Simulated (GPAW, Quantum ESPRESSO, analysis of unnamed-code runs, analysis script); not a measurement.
# In_Al in AlP (F-43m): levels and formation energies (GPAW)

Aim: transition levels and formation energies of In_Al in AlP (F-43m), from a cell of 54 host atoms with 1 Al taken out and 1 In put in.

Program: GPAW 26.7.0. Level of theory: GPAW plane-wave PAW DFT, PBEsol. Results are calculated unless marked as measured.

### Step 1. Starting point

The cell holds 54 atoms: 26 Al, 27 P and 1 In. Its edges and angles: a = 11.598 Å, b = 11.598 Å, c = 11.598 Å, α = 60.0°, β = 60.0°, γ = 60.0°. It derives from AlP (space group F-43m). Nearest the centre at fractional (0.333, 0.667, 0.667): In35 at 0.00 Å, P30 at 2.37 Å, P34 at 2.37 Å, P18 at 2.37 Å, P36 at 2.37 Å, Al23 at 3.87 Å, Al31 at 3.87 Å, Al5 at 3.87 Å.

Structure file:

```xyz
54
Lattice="0.0000 8.2014 8.2014 8.2014 0.0000 8.2014 8.2014 8.2014 0.0000" Properties=species:S:1:pos:R:3 pbc="T T T"
Al    0.0000    0.0000    0.0000
P     1.3669    1.3669    1.3669
Al    2.7338    2.7338    0.0000
P     4.1007    4.1007    1.3669
Al    5.4676    5.4676    0.0000
P     6.8345    6.8345    1.3669
Al    2.7338    0.0000    2.7338
P     4.1007    1.3669    4.1007
Al    5.4676    2.7338    2.7338
P     6.8345    4.1007    4.1007
Al    8.2014    5.4676    2.7338
P     9.5683    6.8345    4.1007
Al    5.4676    0.0000    5.4676
P     6.8345    1.3669    6.8345
Al    8.2014    2.7338    5.4676
P     9.5683    4.1007    6.8345
Al   10.9352    5.4676    5.4676
P    12.3020    6.8345    6.8345
Al    0.0000    2.7338    2.7338
P     1.3669    4.1007    4.1007
Al    2.7338    5.4676    2.7338
P     4.1007    6.8345    4.1007
Al    5.4676    8.2014    2.7338
P     6.8345    9.5683    4.1007
Al    2.7338    2.7338    5.4676
P     4.1007    4.1007    6.8345
Al    5.4676    5.4676    5.4676
P     6.8345    6.8345    6.8345
Al    8.2014    8.2014    5.4676
P     9.5683    9.5683    6.8345
Al    5.4676    2.7338    8.2014
P     6.8345    4.1007    9.5683
Al    8.2014    5.4676    8.2014
P     9.5683    6.8345    9.5683
In   10.9352    8.2014    8.2014
P    12.3020    9.5683    9.5683
Al    0.0000    5.4676    5.4676
P     1.3669    6.8345    6.8345
Al    2.7338    8.2014    5.4676
P     4.1007    9.5683    6.8345
Al    5.4676   10.9352    5.4676
P     6.8345   12.3020    6.8345
Al    2.7338    5.4676    8.2014
P     4.1007    6.8345    9.5683
Al    5.4676    8.2014    8.2014
P     6.8345    9.5683    9.5683
Al    8.2014   10.9352    8.2014
P     9.5683   12.3020    9.5683
Al    5.4676    5.4676   10.9352
P     6.8345    6.8345   12.3020
Al    8.2014    8.2014   10.9352
P     9.5683    9.5683   12.3020
Al   10.9352   10.9352   10.9352
P    12.3020   12.3020   12.3020
```

Known beforehand: the electronic dielectric constant, 8.58, and the static one, 10.80, from a response run on this crystal (DFPT, PBEsol, ph.x of Quantum ESPRESSO) at that run's own cell.

The cell's shortest repeat is 11.6 Å.

### Step 2. GPAW: the charge states

Each charge needs its own total energy at its own relaxed structure. GPAW starts from the structures that Quantum ESPRESSO relaxed in the same cell. A uniform background keeps charged cells neutral.

Method: GPAW plane-wave PAW DFT, PBEsol. One state in full; the table below says how the others differ.

The input, run.py:

```python
import numpy as np
from ase.io import read, write
from ase.parallel import parprint, world
from gpaw import GPAW, PW
from gpaw import setup_paths
from ase.optimize import BFGS

setup_paths.insert(0, '.')
atoms = read('POSCAR')
magmoms = np.zeros(len(atoms))
magmoms[[34, 33, 29, 17, 35]] = 1 / 5
atoms.set_initial_magnetic_moments(magmoms)
calc = GPAW(mode=PW(550),
            xc='PBEsol',
            kpts=[[0.25, 0.25, 0.25]],
            charge=-1,
            occupations={'name': 'fermi-dirac', 'width': 0.001, 'fixmagmom': True},
            nbands=122,
            convergence={'density': 1e-05, 'forces': 0.001},
            maxiter=150,
            symmetry='off',
            txt='gpaw.txt')
atoms.calc = calc
opt = BFGS(atoms, trajectory='relax.traj', logfile='-')
done = opt.run(fmax=0.025, steps=80)
parprint('Converged:', done)
energy = atoms.get_potential_energy()
forces = atoms.get_forces()
parprint(f'Energy: {energy:.6f} eV, largest force {np.linalg.norm(forces, axis=1).max():.4f} eV/A')
calc.write('gs.gpw')
write('final.xyz', atoms)
parprint('Moments:', atoms.get_magnetic_moments().round(3))
for s in range(calc.get_number_of_spins()):
    parprint('Levels (eV), spin', s, calc.get_eigenvalues(kpt=0, spin=s)[-16:].round(3))
field = calc.get_electrostatic_potential()
if world.rank == 0:
    np.save('potential.npy', field)
field = calc.get_pseudo_density()
if world.rank == 0:
    np.save('density.npy', field)
field = calc.get_pseudo_density(spin=0) - calc.get_pseudo_density(spin=1)
if world.rank == 0:
    np.save('spin.npy', field)
```

The input, POSCAR:

```
Al P  Al P  Al P  Al P  Al P  Al P  Al P  Al P  Al P  Al P  Al P  Al P  Al P  Al P  Al P  Al P  Al P  In P  Al P  Al P  Al P  Al P  Al P  Al P  Al P  Al P  Al P 
 1.0000000000000000
     0.0000000000000000    8.2013631478790092    8.2013631478790092
     8.2013631478790092    0.0000000000000000    8.2013631478790092
     8.2013631478790092    8.2013631478790092    0.0000000000000000
 Al  P   Al  P   Al  P   Al  P   Al  P   Al  P   Al  P   Al  P   Al  P   Al  P   Al  P   Al  P   Al  P   Al  P   Al  P   Al  P   Al  P   In  P   Al  P   Al  P   Al  P   Al  P   Al  P   Al  P   Al  P   Al  P   Al  P  
   1   1   1   1   1   1   1   1   1   1   1   1   1   1   1   1   1   1   1   1   1   1   1   1   1   1   1   1   1   1   1   1   1   1   1   1   1   1   1   1   1   1   1   1   1   1   1   1   1   1   1   1   1   1
Direct
  0.0002899445406266 -0.0000712648241974 -0.0003057443685867
  0.0841358042943467  0.0831914914542734  0.0829973591830334
[... 10 atom lines left out ...]
 -0.0016838860697787  0.6667404310922387  0.0019148406148987
[... 3 atom lines left out ...]
 -0.0002962143088428  0.6653434510305816  0.6650220162032950
  0.0694860917752436  0.7545098593554406  0.7539955940153019
[... 2 atom lines left out ...]
  0.3334561901318610  0.0022550876503103  0.3312883110315936
[... 3 atom lines left out ...]
  0.3332767946119916  0.3317629893152699  0.0019076598932995
[... 3 atom lines left out ...]
  0.3317626477668131  0.3332900859840504  0.6650973038027564
  0.4209010055625831  0.4031029990565707  0.7540345833694749
[... 2 atom lines left out ...]
  0.3319750536322839  0.6652767695716093  0.3329098427176496
  0.4210662398774363  0.7544103674569630  0.4025485774991295
  0.3336411546386224  0.6672654775135901  0.6666964477953315
  0.4220167788501559  0.7555485591977710  0.7551003367586118
[... 10 atom lines left out ...]
  0.6688250284272769  0.3316230463969625  0.6665376366751447
[... 6 atom lines left out ...]
  0.7506046370293972  0.7501848874911691  0.7499142241297176
```

The run is started by

```
> gpaw-setup -f PBEsol Al In P
> OMP_NUM_THREADS=1 mpirun -n 4 gpaw python run.py > stdout
```

Output:

```text
[shortened: banners, details of potentials and solvers, and blank lines are left out]
Input parameters:
  mode=PW(ecut=550.0),
  charge=-1,
  convergence={'density': 1e-05, 'forces': 0.001},
  kpts=KPoints(kpts=array([[0.25, 0.25, 0.25]])),
  maxiter=150,
  nbands=122,
  occupations=Occupations(name='fermi-dirac', width=0.001, fixmagmom=True),
  symmetry=Symmetry(point_group=False, time_reversal=False),
  xc=XC(name='PBEsol')
Atoms  # Å, Bohr magnetons
|    | symbol |         x |         y |         z |    initial magnetic moments |
|  0 |     Al | -0.003092 | -0.000130 |  0.001793 | ( 0.0000,  0.0000,  0.0000) |
[...]
Unit cell  # Å
| periodic |        x |        y |        z |   lengths |    angles |
|      yes | 0.000000 | 8.201363 | 8.201363 | 11.598479 | 60.000000 |
|      yes | 8.201363 | 0.000000 | 8.201363 | 11.598479 | 60.000000 |
|      yes | 8.201363 | 8.201363 | 0.000000 | 11.598479 | 60.000000 |
Number of symmetries: 1
|   | kind |            matrix            |
| 0 |  E   |  1, 0, 0,  0, 1, 0,  0, 0, 1 |
BZ-sampling:
  Number of BZ points: 1
  Number of IBZ points: 1
K-points  # in reciprocal-cell coordinates
|   |                                coordinates |     weight |
| 0 | (  0.25000000,   0.25000000,   0.25000000) | 1.00000000 |
Plane wave coefficients: 32295
Cutoff: 550.0 eV
Spin-components: 2 (collinear spins)
Bands:           122
Projectors:      271
Spin-degeneracy: 1
Datatype:        complex128
Density:
  Valence electrons: 226.0
  Components: 2
  Grid points: [63 63 63]
  Charge: -1.0  # |e|
Potential:
  Grid points: [63 63 63]
species:
  Al:
    valence: 3
[...]
Energy contributions:
  Kinetic:         445.552511
  Coulomb:        -373.793659
  Zero:             -0.405065
  External:          0.000000
  Xc:             -354.348489
  Entropy:          -0.000000
[...]
Free energy:    -282.994702
  Extrapolated:   -282.994702
[...]
Total magnetic moment: (0.000000, 0.000000, 1.000000)
Local magnetic moments
|        x |        y |         z |
| 0.000000 | 0.000000 |  0.005760 |  # Al   0
[...]
Fermi levels: 6.249, 5.604
[...]
| band index |      eig [eV] | occ [0-1] |      eig [eV] | occ [0-1] |
|          0 |        -9.424 |     1.000 |        -9.422 |     1.000 |
[...]
Gap: 0.088 eV
[...]
Forces  # eV/Ang
|        x |        y |        z |
|  0.01538 | -0.00994 | -0.01047 |  # Al   0
[...]
SCF iterations
|iter     | |      energy | eigst |  dens |force |  magmom |
[...]
Converged in 9 steps
[...]
Energy contributions relative to reference atoms: (reference = -581992.007179)
Energy contributions:
  Kinetic:         445.545181
  Coulomb:        -373.786834
  Zero:             -0.404857
  External:          0.000000
  Xc:             -354.348890
  Entropy:          -0.000000
[...]
Free energy:    -282.995399
  Extrapolated:   -282.995399
[...]
Total magnetic moment: (0.000000, 0.000000, 0.999999)
Local magnetic moments
|        x |        y |         z |
| 0.000000 | 0.000000 |  0.005746 |  # Al   0
[...]
Fermi levels: 6.249, 5.604
[...]
| band index |      eig [eV] | occ [0-1] |      eig [eV] | occ [0-1] |
|          0 |        -9.430 |     1.000 |        -9.428 |     1.000 |
[...]
Gap: 0.086 eV
[...]
Forces  # eV/Ang
|        x |        y |        z |
| -0.00134 | -0.00048 | -0.00104 |  # Al   0
[key lines of the parts left out:]
dipole moment: (-85.527355, 22.848496, -4.610051)  # |e|*Ang
```

It took 4.9 min on 4 MPI ranks of Arm Neoverse V2, shared host; peak memory 2.8 GiB.

The runs, on 4 MPI ranks of Arm Neoverse V2, shared host:

```csv
charge,moment held (μB),k-points,occupations,outcome,force calls,largest force component (eV/Å),time
0,no spin,"one point at (¼, ¼, ¼)",0.001 eV wide,converged,3,0.014,2.2 min
0,no spin,2×2×2 shifted by half a step,0.001 eV wide,converged,1,0.073,15 min
−1,1,"one point at (¼, ¼, ¼)",0.001 eV wide,converged,3,0.0073,4.9 min
−1,1,2×2×2 shifted by half a step,0.001 eV wide,converged,1,0.11,24 min
+1,1,"one point at (¼, ¼, ¼)",0.001 eV wide,converged,7,0.014,15 min
+1,1,2×2×2 shifted by half a step,0.001 eV wide,timeout,-,-,17 min
```

### Step 3. Corrections and levels

A charged cell interacts with its periodic copies and the background. The energy of a point charge, screened by the host's static dielectric constant, removes the leading part. The potential at far atoms (Gaussian weight of 0.7 Å), less the host's and less the model's, gives a shift, which enters times the charge.

The host is the defect-free supercell at the same k-points; band edges come from the unit cell, dense mesh. Chemical potentials: Al (fcc), In (body-centred tetragonal) and P (black phosphorus), in the same program.

GPAW, by state, in eV:

```csv
charge,moment (μB),"energy over the host, electrons at the valence top",point-charge term,shift at far sites,its spread,correction
0,0,1.718,0.000,0.066,0.003,0.000
−1,1,3.580,0.186,0.125,0.023,0.061
```

Potentials at atomic sites for charge −1, some of the atoms:

```csv
atom,"distance from the model charge, at the starting site (Å)",potential less the host's (eV),point-charge model (eV)
P30,2.492,0.024,0.178
P36,2.515,0.031,0.174
Al17,3.886,0.068,0.010
Al47,3.888,0.057,0.010
Al51,3.891,0.057,0.009
Al23,3.897,0.059,0.009
P4,4.527,0.044,-0.027
P14,4.534,0.035,-0.028
P6,4.536,0.035,-0.028
P16,4.544,0.064,-0.028
Al39,5.467,0.069,-0.063
Al45,5.487,0.069,-0.063
P32,5.952,0.048,-0.052
P42,5.956,0.044,-0.052
Al41,6.688,0.065,-0.063
Al15,6.691,0.067,-0.063
P10,7.096,0.099,-0.065
P44,7.100,0.058,-0.077
```

Levels between the charges obtained, the lowest state of each, in eV from the valence top:

```csv
level,corrected,uncorrected
(0/−1),1.923,1.862
```

Limit set by the element alone; other compounds of these elements are not counted. Chemical potentials from the elements' reference states: Al 0.00 eV, P -1.14 eV, In 0.00 eV. Formation energy by charge state (Al-rich; gap 1.45 eV):

```csv
charge,at valence top (eV),at conduction bottom (eV),correction included (eV)
0,0.83,0.83,0.00
−1,2.75,1.30,0.06
```

```
Fermi level (eV)  lowest formation energy (eV)
            0.00                          0.83
            0.13                          0.83
            0.26                          0.83
            0.39                          0.83
            0.53                          0.83
            0.66                          0.83
            0.79                          0.83
            0.92                          0.83
            1.05                          0.83
            1.18                          0.83
            1.31                          0.83
            1.45                          0.83
```

Limit set by the element alone; other compounds of these elements are not counted. Chemical potentials from the elements' reference states: P 0.00 eV, Al -1.14 eV, In 0.00 eV. Formation energy by charge state (P-rich; gap 1.45 eV):

```csv
charge,at valence top (eV),at conduction bottom (eV),correction included (eV)
0,-0.32,-0.32,0.00
−1,1.61,0.16,0.06
```

Fermi level (eV), lowest formation energy (eV) and a bar from the least value:
```
     0.00      -0.32 
     0.13      -0.32 
     0.26      -0.32 
     0.39      -0.32 
     0.53      -0.32 
     0.66      -0.32 
     0.79      -0.32 
     0.92      -0.32 
     1.05      -0.32 
     1.18      -0.32 
     1.31      -0.32 
     1.45      -0.32
```

### Step 4. What came out

```json
{
 "gap of the host": "1.45 eV",
 "formation energy at charge 0, Fermi level at the valence top, the exchanged atoms from their elements": "0.83 eV"
}
```

**Reading.** With GPAW, In_Al has no stable level inside the gap between charges −1 and 0 (the lowest state changes at (0/−1) 1.92 eV), in a gap of 1.45 eV. The largest correction, 0.061 eV at charge −1, is 0.186 eV from the point charge and -0.125 eV from the shift. Of the steps between neighbouring charges, (0/−1) (1.92 eV) lies outside the gap. Where such a step puts a carrier into a host band, it costs more at these k-points than at the band edge (no band-filling term is applied), and its value means little; where the carrier stays bound, the too small gap or a large relaxation puts the step outside. At charge −1 the farther half of the atoms holds 50 % of the site moments, so the unpaired carrier is spread over the cell. At charge −1 the highest filled level, taken at these k-points, reaches the height of the host's conduction bottom or passes it, so a bound state there is at best a resonance with the band. At the relaxations' single k-point the defect-free supercell missed the unit cell's energy by 0.09 eV an atom, so the energies were taken again on a 2×2×2 mesh, where forces reach 0.11 eV/Å: the structures are not quite minima there. Under P-rich conditions the lowest formation energy of the charges run is negative for Fermi levels from 0.00 to 1.45 eV. The foreign element is taken from its own standard phase; compounds that it forms with the host's elements would lower its chemical potential, for oxides and fluorides by several eV, and raise these energies as much. What this leaves open: PBEsol makes the gap too small and tends to spread out bound carriers; spin–orbit coupling, which can matter with heavy atoms, is left out; force components of up to 0.11 eV/Å remain in a run at the final settings.

[Logs are printed without paths, hosts, clocks, repeated set-up lines and the standing remarks that a program may print on its own settings, such as how far it seeks lower states.]

[Hosts, paths, dates, database ids (printed as entryN), source tags and the programs' standing remarks are cut or masked in the printed files.]

[Where a table of states has a column of steps, it counts the stored structures, which are thinned; the runs took as many ionic steps or more.]

[For some hosts the program warned that the k-mesh of the response run may be too coarse for force constants and the static dielectric constant; such warnings are not shown here.]

[This study's Quantum ESPRESSO runs used version 7.5.]
